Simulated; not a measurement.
# V_O-H2 (+1) in a 72-atom cell of SnO2 (P4_2/mnm)

Aim: the structure, spin and electronic states of V_O-H2 in SnO2 (P4_2/mnm) with charge +1. The model is a cell of 72 host atoms with 1 O taken out and 2 H put in.

Calculated with an electronic-structure code; plane-wave PAW DFT, r2SCAN; relaxation and single points of a defect supercell at fixed charge in a uniform background.

### 1. Set-up

The cell holds 73 atoms: 24 Sn, 47 O and 2 H. Its edges and angles: a = 9.516 Å, b = 9.516 Å, c = 9.602 Å, α = 90.0°, β = 90.0°, γ = 90.0°. It derives from SnO2 (space group P4_2/mnm). Nearest the centre at fractional (0.403, 0.597, 0.500): H72 at 0.36 Å, H73 at 0.37 Å, Sn25 at 2.06 Å, Sn67 at 2.07 Å, Sn61 at 2.07 Å, O44 at 2.61 Å, O64 at 2.92 Å, O70 at 2.92 Å. The cell carries charge +1.

Known beforehand: the electronic dielectric constant, (4.60, 4.60, 4.91), and the static one, (13.48, 13.48, 10.42), from a response run on this crystal (DFPT, PBEsol) at that run's own cell.

The cell's shortest repeat is 9.5 Å.

The run is spin-polarised, with the moment locked to 1 μB.

### 2. Geometry, r2SCAN

Each atom starts 0.05 Å or so off its site in a random direction: a symmetric start keeps its symmetry, and would miss off-centre moves and Jahn–Teller distortions. Forces are taken at one point at (¼, ¼, ¼). The cell holds 1 electron fewer than the neutral one, with a uniform background that keeps it neutral on the whole. The electron count is odd, so at least one spin is unpaired; this run locks the moment at 1 μB.

The input, qp1_M1.relax/input.yaml:

```yaml
crystal:
  lattice:
    - [9.51550307, 0.0, 0.0]
    - [0.0, 9.51550307, 0.0]
    - [0.0, 0.0, 9.60204439]
  atoms:
    - { symbol: Sn, position: [0.25, 0.25, 0.16666667] }
    - { symbol: Sn, position: [0.0, 0.0, 0.0] }
    - { symbol: O, position: [0.09702862, 0.40297138, 0.16666667] }
    - { symbol: O, position: [0.40297138, 0.09702862, 0.16666667] }
    - { symbol: O, position: [0.15297138, 0.15297138, 0.0] }
    - { symbol: O, position: [0.34702862, 0.34702862, 0.0] }
    - { symbol: Sn, position: [0.25, 0.25, 0.5] }
    - { symbol: Sn, position: [0.0, 0.0, 0.33333333] }
    - { symbol: O, position: [0.09702862, 0.40297138, 0.5] }
    - { symbol: O, position: [0.40297138, 0.09702862, 0.5] }
    - { symbol: O, position: [0.15297138, 0.15297138, 0.33333333] }
    - { symbol: O, position: [0.34702862, 0.34702862, 0.33333333] }
    - { symbol: Sn, position: [0.25, 0.25, 0.83333333] }
    - { symbol: Sn, position: [0.0, 0.0, 0.66666667] }
    - { symbol: O, position: [0.09702862, 0.40297138, 0.83333333] }
    - { symbol: O, position: [0.40297138, 0.09702862, 0.83333333] }
    - { symbol: O, position: [0.15297138, 0.15297138, 0.66666667] }
    - { symbol: O, position: [0.34702862, 0.34702862, 0.66666667] }
    - { symbol: Sn, position: [0.25, 0.75, 0.16666667] }
    - { symbol: Sn, position: [0.0, 0.5, 0.0] }
    - { symbol: O, position: [0.09702862, 0.90297138, 0.16666667] }
    - { symbol: O, position: [0.40297138, 0.59702862, 0.16666667] }
    - { symbol: O, position: [0.15297138, 0.65297138, 0.0] }
    - { symbol: O, position: [0.34702862, 0.84702862, 0.0] }
    - { symbol: Sn, position: [0.25, 0.75, 0.5] }
    - { symbol: Sn, position: [0.0, 0.5, 0.33333333] }
    - { symbol: O, position: [0.09702862, 0.90297138, 0.5] }
    - { symbol: O, position: [0.15297138, 0.65297138, 0.33333333] }
    - { symbol: O, position: [0.34702862, 0.84702862, 0.33333333] }
    - { symbol: Sn, position: [0.25, 0.75, 0.83333333] }
    - { symbol: Sn, position: [0.0, 0.5, 0.66666667] }
    - { symbol: O, position: [0.09702862, 0.90297138, 0.83333333] }
    - { symbol: O, position: [0.40297138, 0.59702862, 0.83333333] }
    - { symbol: O, position: [0.15297138, 0.65297138, 0.66666667] }
    - { symbol: O, position: [0.34702862, 0.84702862, 0.66666667] }
    - { symbol: Sn, position: [0.75, 0.25, 0.16666667] }
    - { symbol: Sn, position: [0.5, 0.0, 0.0] }
    - { symbol: O, position: [0.59702862, 0.40297138, 0.16666667] }
    - { symbol: O, position: [0.90297138, 0.09702862, 0.16666667] }
    - { symbol: O, position: [0.65297138, 0.15297138, 0.0] }
    - { symbol: O, position: [0.84702862, 0.34702862, 0.0] }
    - { symbol: Sn, position: [0.75, 0.25, 0.5] }
    - { symbol: Sn, position: [0.5, 0.0, 0.33333333] }
    - { symbol: O, position: [0.59702862, 0.40297138, 0.5] }
    - { symbol: O, position: [0.90297138, 0.09702862, 0.5] }
    - { symbol: O, position: [0.65297138, 0.15297138, 0.33333333] }
    - { symbol: O, position: [0.84702862, 0.34702862, 0.33333333] }
    - { symbol: Sn, position: [0.75, 0.25, 0.83333333] }
    - { symbol: Sn, position: [0.5, 0.0, 0.66666667] }
    - { symbol: O, position: [0.59702862, 0.40297138, 0.83333333] }
    - { symbol: O, position: [0.90297138, 0.09702862, 0.83333333] }
    - { symbol: O, position: [0.65297138, 0.15297138, 0.66666667] }
    - { symbol: O, position: [0.84702862, 0.34702862, 0.66666667] }
    - { symbol: Sn, position: [0.75, 0.75, 0.16666667] }
    - { symbol: Sn, position: [0.5, 0.5, 0.0] }
    - { symbol: O, position: [0.59702862, 0.90297138, 0.16666667] }
    - { symbol: O, position: [0.90297138, 0.59702862, 0.16666667] }
    - { symbol: O, position: [0.65297138, 0.65297138, 0.0] }
    - { symbol: O, position: [0.84702862, 0.84702862, 0.0] }
    - { symbol: Sn, position: [0.75, 0.75, 0.5] }
    - { symbol: Sn, position: [0.5, 0.5, 0.33333333] }
    - { symbol: O, position: [0.59702862, 0.90297138, 0.5] }
    - { symbol: O, position: [0.90297138, 0.59702862, 0.5] }
    - { symbol: O, position: [0.65297138, 0.65297138, 0.33333333] }
    - { symbol: O, position: [0.84702862, 0.84702862, 0.33333333] }
    - { symbol: Sn, position: [0.75, 0.75, 0.83333333] }
    - { symbol: Sn, position: [0.5, 0.5, 0.66666667] }
    - { symbol: O, position: [0.59702862, 0.90297138, 0.83333333] }
    - { symbol: O, position: [0.90297138, 0.59702862, 0.83333333] }
    - { symbol: O, position: [0.65297138, 0.65297138, 0.66666667] }
    - { symbol: O, position: [0.84702862, 0.84702862, 0.66666667] }
    - { symbol: H, position: [0.376141, 0.623859, 0.5] }
    - { symbol: H, position: [0.420295, 0.579705, 0.529735] }
  host:
    repeats: [2, 2, 3]
    atoms:
      - { symbol: Sn, position: [0.5, 0.5, 0.5] }
      - { symbol: Sn, position: [0.0, 0.0, 0.0] }
      - { symbol: O, position: [0.19405723, 0.80594277, 0.5] }
      - { symbol: O, position: [0.80594277, 0.19405723, 0.5] }
      - { symbol: O, position: [0.30594277, 0.30594277, 0.0] }
      - { symbol: O, position: [0.69405723, 0.69405723, 0.0] }
total_charge: 1
basis:
  ecutwfc: 500
  xc_grid: 2
hamiltonian:
  xc: r2scan
  pseudopotentials: { kind: paw, paw: { folder: soft_1 } }
kpoints:
  mp_grid: { grid: [1, 1, 1], shift: [0.25, 0.25, 0.25] }
magnetization:
  spin_polarized: true
  initial_magnetization: 1
  spin_locking: { lock_magnetization: hard }
scf:
  occupations: { method: fixed }
  max_iter: 60
output:
  forces: true
  charged_corrections:
    epsilon: [4.6, 4.6, 4.91]
    static_epsilon: [13.48, 13.48, 10.42]
    defect_position: [0.402971, 0.597029, 0.5]
relax:
  f_tol: 0.02
  max_steps: 80
  random_displacement: { amplitude: 0.05, seed: 8333 }
checkpoint:
  write: "../qp1_M1.relax.run"
  compress: false
  write_wavefunctions: true
  write_every: 100000
```

On the command line:

```bash
dft run input.yaml --threads 8 --pin off --max-ram 15073MiB --backend cpu --events-out ev --progress --plain --runs-dir out
```

Numbers of over 12 decimals in the logs are rounded to 6 here.

What it wrote:

```text
[... repeated set-up lines and file paths are left out, and long positions are rounded to six places ...]
Warning: This run holds its total moment fixed (magnetization.spin_locking.lock_magnetization: hard) and mixes its density by anderson or broyden (scf.mixing.algorithm, typed or taken by auto). [...]
Engine: dft, aarch64-unknown-linux-gnu
Pseudopotentials: kind: paw
Pseudopotential: Sn, paw, valence charge 14, recommended cutoff 500 eV (meta_gga), soft_1/Sn.paw
Pseudopotential: O, paw, valence charge 6, recommended cutoff 500 eV (meta_gga), soft_1/O.paw
Pseudopotential: H, paw, valence charge 1, recommended cutoff 500 eV (meta_gga), soft_1/H.paw
Functional definition: r2SCAN
  parameter k0 = 0.174
  parameter k1 = 0.065
  parameter a1 = 4.9479
  exchange = r2scan_x(k0 = k0, k1 = k1, a1 = a1)
  correlation = r2scan_c
Crystal: 73 atoms, lattice volume = 869.415 Å³
Basis set: ecut = 500 eV, 22119 PW (Γ), exchange–correlation on 144×144×144 points (8 copies of the dense FFT grid, shifted against one another)
Bands: 383, of which v1, the nominal top of the filled ones, is band 310 counted from 1 (309 counted from 0)
Symmetry: 1 space group operations
k-points: 1
Non-local potential: Sn, projectors of the file, l = 0: 2, l = 1: 2, l = 2: 2, l = 3: 1
Non-local potential: O, projectors of the file, l = 0: 2, l = 1: 2, l = 2: 1
Non-local potential: H, projectors of the file, l = 0: 2, l = 1: 1
PAW form: soft (Blöchl's): semilocal exchange-correlation on the pseudo side does not see the compensation charge
PAW frozen core: Sn, regenerated for the run's functional (the file was generated under x = pbe(κ = 0.804, μ = 0.219515), c = pbe(β = 0.066725))
PAW frozen core: O, regenerated for the run's functional (the file was generated under x = pbe(κ = 0.804, μ = 0.219515), c = pbe(β = 0.066725))
PAW one-centre angular grid: Sn, 590 points (default); XC on 160 Gauss nodes
PAW one-centre angular grid: O, 302 points (default); XC on 160 Gauss nodes
PAW one-centre angular grid: H, 302 points (default); XC on 160 Gauss nodes
Initial density: superposition of atomic densities (chi_scale 0.1, normalization cell, long waves kept (reshape's long-wave potential 0.36 eV rms))
Starting moments: Σ|m| = 1 μB on 73 of 73 sites
Initial wavefunctions: pseudopotential atomic-orbital guess
Functional: x = r2scan, c = r2scan; τ floored in thin density (d = 2e-4 eV/Å³)
SCF iter   1: F=—  HF=-171701.769115 eV  |F-HF|=—  |Δ(HF+E_count)|=         —  Δρ=4.32e-2 (↑4.31e-2 ↓4.32e-2)  dr2=5.11e1  dr2_τ=1.49e0  dr2_m=9.32e-2  M=1.000 μB ∫|m|=1.074 μB  β_m=1.20  ethr=3.10e-3  ⟨swp⟩=5.0  Hψ=2437  notcnv=0  defer=142
preconditioner: auto → Resta (q_TF=auto, 2.578 Å⁻¹)  ε∞=3.2  [insulator: Δε(μ)=1.023 eV  Ē_g=21.058 eV  n_scr=250 (ndim 8)  ℏωp=31.3 eV  f_vac=0.000  ε∞_Penn≈3.2]
spin=Collinear: Resta preconditioning applied to the charge; magnetization (m = ρ↑ − ρ↓) channel mixes plain (no charge-response kernel on spin).
SCF iter   2: F=—  HF=-171697.152082 eV  |F-HF|=—  |Δ(HF+E_count)|=    4.62e0  Δρ=2.82e-2 (↑2.82e-2 ↓2.82e-2)  dr2=2.00e1  dr2_τ=1.36e-1  dr2_m=1.79e-3  M=1.000 μB ∫|m|=1.161 μB  β_m=1.20  ethr=3.10e-3  ⟨swp⟩=2.5  Hψ=1119  notcnv=0  defer=142  κ⁻¹=1.0e0(r=1)
SCF iter   3: F=—  HF=-171696.860819 eV  |F-HF|=—  |Δ(HF+E_count)|=   2.91e-1  Δρ=1.37e-2 (↑1.35e-2 ↓1.37e-2)  dr2=3.43e0  dr2_τ=4.52e-2  dr2_m=2.27e-3  M=1.000 μB ∫|m|=1.160 μB  β_m=1.20  ethr=3.10e-3  ⟨swp⟩=2.0  Hψ=922  notcnv=0  defer=142  κ⁻¹=8.7e-2(r=2)
SCF iter   4: F=—  HF=-171697.053249 eV  |F-HF|=—  |Δ(HF+E_count)|=   1.92e-1  Δρ=6.34e-3 (↑6.34e-3 ↓6.30e-3)  dr2=5.94e-1  dr2_τ=1.54e-2  dr2_m=6.89e-4  M=1.000 μB ∫|m|=1.142 μB  β_m=1.20  ethr=5.54e-4  ⟨swp⟩=2.0  Hψ=1019  notcnv=0  defer=143  κ⁻¹=1.4e-2(r=3)
SCF iter   5: F=—  HF=-171697.144830 eV  |F-HF|=—  |Δ(HF+E_count)|=   9.16e-2  Δρ=1.52e-3 (↑1.52e-3 ↓1.51e-3)  dr2=5.27e-2  dr2_τ=1.03e-3  dr2_m=4.53e-4  M=1.000 μB ∫|m|=1.134 μB  β_m=1.20  ethr=9.60e-5  ⟨swp⟩=2.0  Hψ=921  notcnv=0  defer=143  κ⁻¹=7.1e-4(r=4)
SCF iter   6: F=—  HF=-171697.164463 eV  |F-HF|=—  |Δ(HF+E_count)|=   1.96e-2  Δρ=7.87e-4 (↑7.51e-4 ↓7.87e-4)  dr2=1.11e-2  dr2_τ=2.67e-4  dr2_m=3.57e-4  M=1.000 μB ∫|m|=1.141 μB  β_m=1.20  ethr=8.52e-6  ⟨swp⟩=3.0  Hψ=923  notcnv=0  defer=143  κ⁻¹=4.3e-4(r=5)
SCF iter   7: F=—  HF=-171697.170148 eV  |F-HF|=—  |Δ(HF+E_count)|=   5.68e-3  Δρ=2.80e-4 (↑2.80e-4 ↓2.78e-4)  dr2=1.38e-3  dr2_τ=3.17e-5  dr2_m=1.13e-5  M=1.000 μB ∫|m|=1.141 μB  β_m=1.20  ethr=1.80e-6  ⟨swp⟩=2.5  Hψ=1352  notcnv=0  defer=143  κ⁻¹=3.2e-5(r=6)
SCF iter   8: F=—  HF=-171697.171455 eV  |F-HF|=—  |Δ(HF+E_count)|=   1.31e-3  Δρ=1.41e-4 (↑1.41e-4 ↓1.40e-4)  dr2=4.38e-4  dr2_τ=8.22e-6  dr2_m=2.61e-6  M=1.000 μB ∫|m|=1.139 μB  β_m=1.20  ethr=2.24e-7  ⟨swp⟩=2.0  Hψ=985  notcnv=0  defer=135  κ⁻¹=8.8e-6(r=7)
SCF iter   9: F=—  HF=-171697.171561 eV  |F-HF|=—  |Δ(HF+E_count)|=   1.06e-4  Δρ=4.01e-5 (↑3.98e-5 ↓4.01e-5)  dr2=3.50e-5  dr2_τ=4.70e-7  dr2_m=6.93e-7  M=1.000 μB ∫|m|=1.139 μB  β_m=1.20  ethr=7.07e-8  ⟨swp⟩=2.0  Hψ=1251  notcnv=0  defer=139  κ⁻¹=1.5e-6(r=8)
SCF iter  10: F=-171697.171573 eV  HF=-171697.171576 eV  |F-HF|=3.58e-6  |Δ(HF+E_count)|=   1.55e-5  Δρ=2.10e-5 (↑2.10e-5 ↓2.09e-5)  dr2=8.63e-6  dr2_τ=1.74e-7  dr2_m=5.01e-8  M=1.000 μB ∫|m|=1.139 μB  ethr=1.62e-9  ⟨swp⟩=4.0  Hψ=2156  notcnv=0
SCF 1 converged in 10 iterations: F = -171697.171573 eV  dr2 = 8.63e-6
  greatest PAW one-centre occupation: 0.995 electrons in one spin orbital (limit 2), on the Sn atom at site 24 (counted from 0), in its partial waves of l = 2
relax step   1: F+E_penalty+E_count = -171697.17157275 eV  Δ(F+E_penalty+E_count) = +0.000e0 eV  max|allowed force component| = 6.008e0 eV/Å  Δτ_max = 0.0000 Å  (10 SCF iters, dr2 threshold 1.00e-5 eV, accepted)
[... the SCF cycles and remarks between the steps are left out from here to the last step ...]
relax step   2: F+E_penalty+E_count = -171700.68876736 eV  Δ(F+E_penalty+E_count) = -3.517e0 eV  max|allowed force component| = 1.586e0 eV/Å  Δτ_max = 0.1948 Å  (8 SCF iters, dr2 threshold 1.00e-4 eV, accepted)
relax step   3: F+E_penalty+E_count = -171701.34922000 eV  Δ(F+E_penalty+E_count) = -6.605e-1 eV  max|allowed force component| = 7.407e-1 eV/Å  Δτ_max = 0.2000 Å  (7 SCF iters, dr2 threshold 1.00e-4 eV, accepted)
relax step   4: F+E_penalty+E_count = -171701.39333318 eV  Δ(F+E_penalty+E_count) = -4.411e-2 eV  max|allowed force component| = 3.264e-1 eV/Å  Δτ_max = 0.1126 Å  (7 SCF iters, dr2 threshold 3.82e-5 eV, accepted)
[...]
SCF iter   3: F=—  HF=-171701.509932 eV  |F-HF|=—  |Δ(HF+E_count)|=   2.62e-5  Δρ=1.32e-4 (↑1.29e-4 ↓1.32e-4)  dr2=3.30e-4  dr2_τ=3.47e-6  dr2_m=5.58e-7  M=1.000 μB ∫|m|=1.117 μB  β_m=1.20  ethr=1.61e-7  ⟨swp⟩=2.0  Hψ=1252  notcnv=0  defer=135  κ⁻¹=7.3e-2(r=2)
SCF iter   4: F=—  HF=-171701.509998 eV  |F-HF|=—  |Δ(HF+E_count)|=   6.62e-5  Δρ=3.93e-5 (↑3.51e-5 ↓3.93e-5)  dr2=3.29e-5  dr2_τ=2.55e-7  dr2_m=4.63e-7  M=1.000 μB ∫|m|=1.117 μB  β_m=1.20  ethr=5.33e-8  ⟨swp⟩=2.5  Hψ=1194  notcnv=0  defer=134  κ⁻¹=3.2e-3(r=3)
SCF iter   5: F=—  HF=-171701.511073 eV  |F-HF|=—  |Δ(HF+E_count)|=   1.07e-3  Δρ=2.08e-5 (↑2.08e-5 ↓1.98e-5)  dr2=1.03e-5  dr2_τ=7.44e-8  dr2_m=1.41e-7  M=1.000 μB ∫|m|=1.117 μB  β_m=1.20  ethr=5.31e-9  ⟨swp⟩=3.0  Hψ=1293  notcnv=0  defer=134  κ⁻¹=1.5e-3(r=4)
SCF iter   6: F=—  HF=-171701.511074 eV  |F-HF|=—  |Δ(HF+E_count)|=   1.52e-6  Δρ=7.84e-6 (↑7.84e-6 ↓7.12e-6)  dr2=1.23e-6  dr2_τ=1.66e-8  dr2_m=7.24e-8  M=1.000 μB ∫|m|=1.117 μB  β_m=1.20  ethr=1.67e-9  ⟨swp⟩=2.0  Hψ=1191  notcnv=0  defer=134  κ⁻¹=4.7e-4(r=5)
SCF iter   7: F=—  HF=-171701.511075 eV  |F-HF|=—  |Δ(HF+E_count)|=   3.86e-7  Δρ=3.02e-6 (↑2.92e-6 ↓3.02e-6)  dr2=1.96e-7  dr2_τ=3.51e-9  dr2_m=1.58e-9  M=1.000 μB ∫|m|=1.117 μB  β_m=1.20  ethr=1.99e-10  ⟨swp⟩=3.0  Hψ=1395  notcnv=0  defer=134  κ⁻¹=6.3e-5(r=6)
SCF iter   8: F=-171701.511075 eV  HF=-171701.511075 eV  |F-HF|=1.03e-7  |Δ(HF+E_count)|=   1.43e-7  Δρ=1.89e-6 (↑1.89e-6 ↓1.85e-6)  dr2=6.57e-8  dr2_τ=1.14e-9  dr2_m=3.71e-10  M=1.000 μB ∫|m|=1.117 μB  ethr=1.62e-11  ⟨swp⟩=4.0  Hψ=2226  notcnv=0
SCF 15 converged in 8 iterations: F = -171701.511075 eV  dr2 = 6.57e-8
relax step  15: F+E_penalty+E_count = -171701.51107504 eV  Δ(F+E_penalty+E_count) = -1.184e-3 eV  max|allowed force component| = 8.501e-3 eV/Å  Δτ_max = 0.0264 Å  (8 SCF iters, accepted)
NSCF: frozen V_eff on 1 k-points
the band table was solved once a step of the walk had ended and its energy, with any forces and stress, was formed, with the checks that follow a solve (3301 applications of the Hamiltonian). They found nothing against the state; [...]
iter 1 solved again at ethr=1.06e-11 eV; its pass at ethr=3.10e-3 eV (dr2=6.58e-8 eV) is discarded
SCF iter   1: F=—  HF=-171701.511075 eV  |F-HF|=—  |Δ(HF+E_count)|=         —  Δρ=1.89e-6 (↑1.89e-6 ↓1.85e-6)  dr2=6.57e-8  dr2_τ=1.13e-9  dr2_m=3.72e-10  M=1.000 μB ∫|m|=1.117 μB  β_m=1.20  ethr=1.06e-11  ⟨swp⟩=1.0  Hψ=2130  notcnv=0
SCF iter   2: F=-171701.511075 eV  HF=-171701.511075 eV  |F-HF|=5.86e-8  |Δ(HF+E_count)|=   5.49e-8  Δρ=1.42e-6 (↑1.42e-6 ↓1.40e-6)  dr2=3.88e-8  dr2_τ=6.34e-10  dr2_m=4.07e-11  M=1.000 μB ∫|m|=1.117 μB  ethr=1.06e-11  ⟨swp⟩=3.5  Hψ=1607  notcnv=0
SCF 16 converged in 2 iterations: F = -171701.511075 eV  dr2 = 3.88e-8
NSCF: frozen V_eff on 1 k-points
the band table was solved once a step of the walk had ended and its energy, with any forces and stress, was formed, with the checks that follow a solve (2420 applications of the Hamiltonian). They found nothing against the state; [...]
SCF converged after 2 iterations
Stability not checked: this state was not tested for a lower state beside it, because the mixer in use, unlike msr1, does not test its closes by its own steps (another_mixer; see scf.mixing.algorithm and scf.lower_state_search)
Magnetization: 1.0000 μB (310.0000 up, 309.0000 down)
Absolute magnetization: 1.1259 μB (∫|ρ↑−ρ↓|, with the PAW one-centre terms)
Spin contamination: 0.0037 ħ² per cell (⟨S²⟩ above its minimum at these occupations)
Per-site moments (μB) at R_I (Å): [(0.00106498, 0.849922), (5.394146175579774e-5, 0.845995), (-4.168156578842362e-5, 0.849696), [... 70 left out ...]
Free energy (F): -171701.511075 eV
Harris-Foulkes:  -171701.511075 eV  (|F-HF|=5.86e-8)
Internal energy: -171701.511075 eV  (E = F + TS)
E sigma→0 (E₀):  -171701.511075 eV
Fermi energy:    10.512808 (↑ 10.512808, ↓ 8.704670) eV
--- Per-component energies (eV) ---
  E_band       = -1965.800238
  E_kinetic    = 12102.960482
  E_local      = -38432.999797  (includes V_loc(G=0)·N_el)
  E_nonlocal   = 5922.523569
  E_hartree    = 17569.886905
  E_xc         = -6093.438917
  E_vxc        = -6821.705054  (∫ρ·V_xc dr)
  E_paw        = -113356.519116  (= ΣΔE_a)
  E_vpaw       = -10303.697284  (= ΣTr[D̂ρ^β])
  E_aug_tail   = 0.014494  (compensation charges beyond the density's cutoff)
  E_vtau       = 427.326898  (kinetic-family band-sum trace: ∫τ·v_τ [+ j·A + Jᵃ·Aᵃ] dr)
  E_ewald      = -49430.085171
  E_core_change = 16.146476  (= ΣΔE_core)
  E_smearing   = -0.000000  (= −TS)
  E_closure    = 0.000000  (closes the sum)
  E_deformation_potential = 17.616012  (in the stress; not in F)
  Σ components = -171701.511075   (vs F -171701.511075, Δ=0.00e0)
--- Forces (eV/Å), atoms counted from 1 ---
  atom   1  Sn     0.00036081     0.00001288     0.00028218
  atom   2  Sn    -0.00150153     0.00210538     0.00063494
  [... 22 atoms left out ...]
  atom  25  Sn     0.00819264    -0.00850534     0.00104434
  [... 8 atoms left out ...]
  atom  34  O     -0.00145216     0.00310328    -0.00070355
  atom  35  O     -0.00404429     0.00007875    -0.00092860
  [... 8 atoms left out ...]
  atom  44  O     -0.00356179     0.00267168    -0.00468795
  [... 16 atoms left out ...]
  atom  61  Sn    -0.00508218     0.00312080    -0.00369563
  [... 2 atoms left out ...]
  atom  64  O      0.00197941     0.00143982     0.00062189
  [... 2 atoms left out ...]
  atom  67  Sn     0.00147110     0.00015335     0.00192191
  [... 2 atoms left out ...]
  atom  70  O      0.00238321     0.00186297     0.00000543
  [... 1 atom left out ...]
  atom  72  H     -0.00099993    -0.00012443    -0.00209982
  atom  73  H     -0.00263094     0.00587050     0.00290318
  max |Σ_I F_I| component: 1.28e-3 eV/Å
--- Charged-cell corrections in eV (Makov–Payne, q = +1.000 e, ε = [13.480, 13.480, 10.420]) ---
  F (periodic)     = -171701.511075  (uncorrected; the corrections below are reported, never added to it)
  E_corr1          = +0.171879  (monopole, q²α_M/2ε̄L, of the cell on which ε is isotropic)
  F Makov-Payne    = -171701.339196  (F + E_corr1; no measured alignment; for a localised charge, not one spread in a band: unchecked)
  no potential alignment in this run, which stands beside a crystal: run the host's input off dft write-host-input, and read the two finished runs by dft place-levels (neither reads a slab, a wire or a sheet, whose cell leaves a vacuum)
--- Band table (eV) ---
  k-point 0 ↑: bands = ["-12.9715", "-12.8126", "-12.8042", "-12.7138", [... 375 left out ...] "20.8167", "20.8430", "20.9433", "20.9803"]
  k-point 0 ↓: bands = ["-12.9709", "-12.8057", "-12.7867", "-12.7030", [... 375 left out ...] "20.8285", "20.8739", "20.9587", "21.0138"]
--- Relaxed structure (15 steps of the walk, 13 accepted, 0 SCFs on fresh bases) ---
  F+E_penalty+E_count = -171701.51107504 eV   max|allowed force component| = 8.501e-3 eV/Å
  atoms:
    - { symbol: Sn, position: [0.249118, 0.249051, 0.167046] }
    - { symbol: Sn, position: [0.003409, -0.003925, 0.000692] }
    [... 22 atoms left out ...]
    - { symbol: Sn, position: [0.232304, 0.767186, 0.500707] }
    [... 8 atoms left out ...]
    - { symbol: O, position: [0.156697, 0.651250, 0.662945] }
    - { symbol: O, position: [0.348117, 0.842984, 0.662992] }
    [... 8 atoms left out ...]
    - { symbol: O, position: [0.592355, 0.407151, 0.500699] }
    [... 16 atoms left out ...]
    - { symbol: Sn, position: [0.507034, 0.492327, 0.323346] }
    [... 2 atoms left out ...]
    - { symbol: O, position: [0.653490, 0.651703, 0.334703] }
    [... 2 atoms left out ...]
    - { symbol: Sn, position: [0.506984, 0.492634, 0.677975] }
    [... 2 atoms left out ...]
    - { symbol: O, position: [0.653809, 0.651772, 0.666957] }
    [... 1 atom left out ...]
    - { symbol: H, position: [0.397534, 0.600048, 0.450698] }
    - { symbol: H, position: [0.399637, 0.601439, 0.549955] }
```

Elapsed: 7.6 min, on 8 threads of Arm Neoverse V2, shared host; peak memory 4.9 GiB; 59 min of CPU time.

(Part 1 of 2 ends here.)

[Logs are printed without paths, hosts, clocks, repeated set-up lines and the standing remarks that a program may print on its own settings, such as how far it seeks lower states.]

[Hosts, paths, dates, database ids (printed as entryN), source tags and the programs' standing remarks are cut or masked in the printed files.]

[A defect's name tells the site on which it was built; relaxed atoms can leave that site.]

[For some hosts the program warned that the k-mesh of the response run may be too coarse for force constants and the static dielectric constant; such warnings are not shown here.]
